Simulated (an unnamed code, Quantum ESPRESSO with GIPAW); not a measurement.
# CaSO4·2H2O: reducing one 1H shielding tensor by hand

A GIPAW calculation (PBEsol, plane-wave PAW, Quantum ESPRESSO with GIPAW in a patched development version; no macroscopic shape term) gives this shielding tensor, in ppm and Cartesian axes, for one H site of CaSO4·2H2O (atom 17; bound to O, H bond to O at 1.86 Å; site symmetry 1):

```
      9.315        5.235       -0.391
      5.160       33.057       -0.658
     -0.082        1.607        9.288
```

The cell is the C2/c form of a database entry, atoms relaxed, static and at 0 K.

To turn shieldings into shifts, lines fitted to measured solids are used. 1H: δ = (29.71 − σ) / 1.204, zero at TMS, fitted to 11 measured values, from Ca(BH4)2, Ca(OH)2, CsH2PO4, LiBH4, LiH, MgH2, NaH, NaOH and NH4H2PO4, with a scatter of 0.61 ppm r.m.s., with σ taken with the shape term of a sphere (7.7 ppm here). Kinds of site that fitted badly were split off after the misses were seen, so the scatter is that of the points kept.

**Task.** Find the isotropic shielding, the principal values, span and skew, and the reduced anisotropy and asymmetry, and turn them into shifts.

1. The isotropic value is a third of the trace: (9.315 + 33.057 + 9.288) / 3 = 17.22 ppm.

2. Line positions depend to first order on the symmetric part alone, (σ + σᵀ)/2. The antisymmetric part, at most 1.13 ppm here, drops out. Less the isotropic value, the symmetric part is

```
     -7.905        5.198       -0.237
      5.198       15.837        0.474
     -0.237        0.474       -7.932
```

3. For this traceless matrix D, let p = tr(D²)/6 = 71.80 and q = det(D)/2 = 603.5. With φ = arccos(q / p^(3/2)) / 3 = 2.43°, the eigenvalues are 2√p cos(φ + 120°·m): 16.93, -7.84 and -9.09. So σ11 = 8.13, σ22 = 9.38 and σ33 = 34.15 ppm.

4. Span Ω = σ33 − σ11 = 26.02 ppm. Skew κ = 3(σ_iso − σ22)/Ω = 0.90.

5. In the Haeberlen order, zz is the value farthest from σ_iso (34.15), yy the nearest (9.38). The reduced anisotropy is σ_zz − σ_iso = 16.93 ppm and η = (σ_yy − σ_xx)/(σ_zz − σ_iso) = 0.07.

6. On the shift scale δ = (29.71 − σ − 7.74) / 1.204: δ_iso = 3.94 ppm, δ11 = 11.49, δ22 = 10.46, δ33 = -10.12 ppm. From the shielding alone, a static powder pattern of a rigid site has its edges at δ11 and δ33 and its peak at δ22; dipolar couplings among these abundant spins would blur it. The line's scatter, 0.61 ppm, is the least error to expect on δ_iso. The slope was fitted to isotropic values, so its use on principal values is an assumption. The sphere's term is a rough estimate taken as isotropic; its anisotropy can move the principal values by a few ppm, most in hexagonal and trigonal cells, where this build's susceptibility is unreliable.

Measured cost of this study's runs, whether or not they are used above (PBEsol, CaH4SO6, 24 atoms, k-mesh 3×3×3, cutoff 55 Ry), all on 4 MPI ranks of Arm Neoverse V1, shared host:

| program | run | wall time |
| --- | --- | --- |
| Quantum ESPRESSO | SCF | 7.7 min |
| Quantum ESPRESSO's gipaw.x | NMR shieldings | 39 min |

Each time is that of one step. Some steps read the files of earlier runs, which need not all be listed here.

[Banner, clock, file and message-heading lines were taken out of the pw.x and gipaw.x logs.]

[Logs are printed without paths, hosts, clocks, repeated set-up lines and the standing remarks that a program may print on its own settings, such as how far it seeks lower states.]

[Hosts, paths, dates, database ids (printed as entryN), source tags and the programs' standing remarks are cut or masked in the printed files.]

[This study's Quantum ESPRESSO runs used a patched development version (8.0dev).]
